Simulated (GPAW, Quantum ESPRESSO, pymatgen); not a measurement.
**V: is the PBE cell converged?**

A determination of V (Journal of the Electrochemical Society 107 69 1960; from the Crystallography Open Database) has the symmetry Im-3m by its coordinates and, in the standard setting, a = 3.0241 Å, at 298.15 K. Of 7 other database entries left by a screen for date, conditions and known doubts (one for each paper, copies merged, outliers from papers on other subjects dropped), 7 agree within 0.3 % on the edges; their volumes differ by -0.7 to +0.4 %. The database also has entries of this formula in Fm-3m, which weren't examined. The runs start from another database entry of the same phase, not among these (a = 3.0259 Å). The calculations give a static lattice, without the thermal and zero-point expansion that the measured cell holds, so a cell somewhat smaller than measured can be the better one. Before PBE is judged against this, how far do numerical settings and the program move its result?

Calculated with Quantum ESPRESSO 7.5; plane-wave DFT, scalar-relativistic, without spin-orbit coupling; levels PBE, program as each step says.

This is a report of a sequence of runs, with most program output left out.

**1. Starting point**

Symmetry: Im-3m, No. 229, cubic system. The conventional cell has a = 3.026 Å, b = 3.026 Å, c = 3.026 Å, α = 90.00°, β = 90.00°, γ = 90.00°. Nearest to V lie 8 V at 2.62 Å.

Structure file:

```cif
data_structure
_symmetry_space_group_name_H-M 'P 1'
_symmetry_Int_Tables_number 1
_cell_length_a 2.6205
_cell_length_b 2.6205
_cell_length_c 2.6205
_cell_angle_alpha 109.471
_cell_angle_beta 109.471
_cell_angle_gamma 109.471
_cell_volume 13.85
loop_
_atom_site_label
_atom_site_type_symbol
_atom_site_fract_x
_atom_site_fract_y
_atom_site_fract_z
_atom_site_occupancy
V1 V 0.00000 0.00000 0.00000 1
```

**2. PBE, the base run (Quantum ESPRESSO, GBRV 1.5 ultrasoft)**

The work starts with PBE at the base settings of this series. The cutoff is 544 eV.

Input file pw.in:

```
&control
  calculation = 'vc-relax'
  pseudo_dir = './'
  outdir = './tmp'
  disk_io = 'none'
  tstress = .true.
  tprnfor = .true.
  forc_conv_thr = 3.89e-04
  etot_conv_thr = 1.0e-4
  nstep = 60
/
&system
  ibrav = 0
  nat = 1
  ntyp = 1
  ecutwfc = 40
  ecutrho = 240
  occupations = 'smearing'
  smearing = 'fd'
  degauss = 0.00367
/
&electrons
  conv_thr = 5.0e-09
  mixing_beta = 0.4
  electron_maxstep = 120
/
&ions
/
&cell
  press_conv_thr = 0.15
/
ATOMIC_SPECIES
  V 50.941 v_pbe_v1.4.uspp.F.UPF
CELL_PARAMETERS angstrom
  -1.51294500 1.51294500 1.51294500
  1.51294500 -1.51294500 1.51294500
  1.51294500 1.51294500 -1.51294500
ATOMIC_POSITIONS crystal
  V 0.00000000 0.00000000 0.00000000
K_POINTS automatic
  15 15 15 0 0 0
```

On the command line:

```bash
$ OMP_NUM_THREADS=1 mpirun -n 4 pw.x -nk 4 -in pw.in > pw.x.log
```

The job ended after 12 s (4 MPI ranks of Intel Xeon at 2.50GHz (Skylake/Cascade Lake), shared host; peak memory 0.24 GiB).

Step by step:

```tsv
step	energy less that of the first step (eV)	largest force (eV/Å)	volume (Å³)
1	0.0000	0.0000	13.85
2	-0.0070	0.0000	13.49
3	-0.0071	0.0000	13.43
4	-0.0071	0.0000	13.43
5	-0.0070	0.0000	13.43
```

```tsv
conventional cell, symmetrised	before	after	change
a (Å)	3.026	2.995	-1.0 %
b (Å)	3.026	2.995	-1.0 %
c (Å)	3.026	2.995	-1.0 %
volume (Å³/atom)	13.85	13.43	-3.0 %
```

The relaxed structure:

```
CELL_PARAMETERS angstrom
-1.49755 1.49755 1.49755
1.49755 -1.49755 1.49755
1.49755 1.49755 -1.49755
ATOMIC_POSITIONS crystal
V 0.00000 0.00000 0.00000
```

Quantum ESPRESSO ends a cell relaxation with one calculation on a basis chosen anew, whose energy isn't comparable with those of the walk. The program keeps the symmetry of the start, so no distortion to lower symmetry was tested.

Conventional cell: a = 2.9951 Å (-0.96 %); volume 13.434 Å³ an atom.

PBE: volume error -2.8 %.

**3. PBE, k-mesh 8×8×8**

This run takes the base input with another k-mesh, to see whether the cell has converged in Brillouin-zone sampling.

pw.in, as its differences from that of step 2:

```diff
@@ -40,2 +40,2 @@
 K_POINTS automatic
-  15 15 15 0 0 0
+  8 8 8 0 0 0
```

It took 5.7 s on 4 MPI ranks; peak memory 0.23 GiB; 21 s of CPU time.

Conventional cell: a = 2.9895 Å (-1.14 %); volume 13.359 Å³ an atom.

PBE, k-mesh 8×8×8: volume error -3.4 %, against -2.8 % for PBE; the edges move by 0.19 % at most.

**4. PBE, cutoff 735 eV**

This run takes the base input with another plane-wave cutoff, for wavefunctions and density alike. Stress converges more slowly with the basis than energy does, so cells feel a low cutoff first.

pw.in, as its differences from that of step 3:

```diff
@@ -15,4 +15,4 @@
   ntyp = 1
-  ecutwfc = 40
-  ecutrho = 240
+  ecutwfc = 54
+  ecutrho = 324
   occupations = 'smearing'
@@ -40,2 +40,2 @@
 K_POINTS automatic
-  8 8 8 0 0 0
+  15 15 15 0 0 0
```

Wall time 25 s (4 MPI ranks); peak memory 0.26 GiB; 97 s of CPU time.

Conventional cell: a = 2.9950 Å (-0.96 %); volume 13.432 Å³ an atom.

PBE, cutoff 735 eV: volume error -2.9 %, against -2.8 % for PBE; the edges move by 0.00 % at most.

**5. PBE, cutoff 408 eV**

pw.in, as its differences from that of step 4:

```diff
@@ -15,4 +15,4 @@
   ntyp = 1
-  ecutwfc = 54
-  ecutrho = 324
+  ecutwfc = 30
+  ecutrho = 180
   occupations = 'smearing'
```

The job ended after 14 s (4 MPI ranks; peak memory 0.23 GiB; 53 s of CPU time).

Conventional cell: a = 2.9578 Å (-2.19 %); volume 12.939 Å³ an atom.

The last calculation, on a fresh basis, leaves -6.33 GPa. So large a residue means that the walk and the final basis disagree, and the cell can't be trusted at this setting.

PBE, cutoff 408 eV: volume error -6.4 %, against -2.8 % for PBE; the edges move by 1.24 % at most.

It is left out of the comparison.

**6. PBE, k-mesh 20×20×20**

pw.in, as its differences from that of step 5:

```diff
@@ -15,4 +15,4 @@
   ntyp = 1
-  ecutwfc = 30
-  ecutrho = 180
+  ecutwfc = 40
+  ecutrho = 240
   occupations = 'smearing'
@@ -40,2 +40,2 @@
 K_POINTS automatic
-  15 15 15 0 0 0
+  20 20 20 0 0 0
```

Wall time 20 s (4 MPI ranks); peak memory 0.25 GiB; 79 s of CPU time.

Conventional cell: a = 2.9963 Å (-0.92 %); volume 13.450 Å³ an atom.

PBE, k-mesh 20×20×20: volume error -2.7 %, against -2.8 % for PBE; the edges move by 0.04 % at most.

**7. PBE (GPAW)**

PBE is run once more in GPAW, as an independent check.

An ASE script drives it: GPAW 26.7.0, plane waves to 700 eV, k-mesh 15×15×15, Fermi–Dirac 0.05 eV, symmetry fixed, BFGS on atoms and cell to 0.01 eV/Å.

On the command line:

```bash
$ OMP_NUM_THREADS=1 mpirun -n 4 gpaw python run.py > run.log
```

Conventional cell: a = 3.0024 Å (-0.72 %); volume 13.532 Å³ an atom.

PBE (GPAW): volume error -2.1 %, against -2.8 % for PBE; the edges move by 0.24 % at most; the session doesn't test why, and the cutoff of that run wasn't checked.

**8. PBE (QE, PseudoDojo)**

Quantum ESPRESSO runs PBE again with another set of potentials, PseudoDojo 0.4.1 norm-conserving, and a cutoff of 1143 eV that wasn't tested.

pw.in, as its differences from that of step 6:

```diff
@@ -15,4 +15,4 @@
   ntyp = 1
-  ecutwfc = 40
-  ecutrho = 240
+  ecutwfc = 84
+  ecutrho = 336
   occupations = 'smearing'
@@ -32,3 +32,3 @@
 ATOMIC_SPECIES
-  V 50.941 v_pbe_v1.4.uspp.F.UPF
+  V 50.941 V.upf
 CELL_PARAMETERS angstrom
@@ -40,2 +40,2 @@
 K_POINTS automatic
-  20 20 20 0 0 0
+  15 15 15 0 0 0
```

On the command line:

```bash
$ OMP_NUM_THREADS=1 mpirun -n 4 pw.x -nk 4 -in pw.in > pw.x.log
```

The job ended after 43 s (4 MPI ranks; peak memory 0.24 GiB; 2.8 min of CPU time).

Conventional cell: a = 2.9968 Å (-0.90 %); volume 13.457 Å³ an atom.

PBE (QE, PseudoDojo): volume error -2.7 %, against -2.8 % for PBE; the edges move by 0.06 % at most.

**9. All runs together**

```tsv
run	Δa (%)	ΔV (%)	wall time
PBE	-0.96	-2.8	12 s
PBE, k-mesh 8×8×8	-1.14	-3.4	5.7 s
PBE, cutoff 735 eV	-0.96	-2.9	25 s
PBE, k-mesh 20×20×20	-0.92	-2.7	20 s
PBE (GPAW)	-0.72	-2.1	-
PBE (QE, PseudoDojo)	-0.90	-2.7	43 s
```

Quantum ESPRESSO times are on 4 MPI ranks of Intel Xeon at 2.50GHz (Skylake/Cascade Lake), shared host.

**10. What came out**

```
measured volume                  : 13.828 Å³ an atom
PBE, base settings               : 13.434 Å³ an atom (-2.8 %)
range over the runs of the table : -3.4 to -2.1 %
```

**Reading.** Among the runs of the table, settings and programs move the PBE volume by 0.7 points at most (PBE (GPAW)) and single edges by 0.24 %, against a volume error of -2.8 % in the base run. A denser mesh and a higher cutoff move no edge by more than 0.04 %. Across programs and their potentials the volume differs by +0.7 points (PBE (GPAW)) and +0.2 points (PBE (QE, PseudoDojo)); their own cutoffs and meshes weren't tested, so this compares set-ups and not programs. Thermal and zero-point motion add to the measured volume, from a few tenths of a percent in stiff or open networks to a few percent in soft salts, soft metals and crystals of the lightest elements. A static lattice lacks it, so the fair target lies below the measured volume, by an amount that wasn't calculated. The other entries differ from the reference by up to 0.7 % in volume. The series held 12 more runs that this account leaves out, of which 2 used unsound settings on purpose. Their results may lie outside the ranges given here.

[Logs are printed without paths, hosts, clocks, repeated set-up lines and the standing remarks that a program may print on its own settings, such as how far it seeks lower states.]

[Hosts, paths, dates, database ids (printed as entryN), source tags and the programs' standing remarks are cut or masked in the printed files.]

[Quantum ESPRESSO's closing line is left out.]
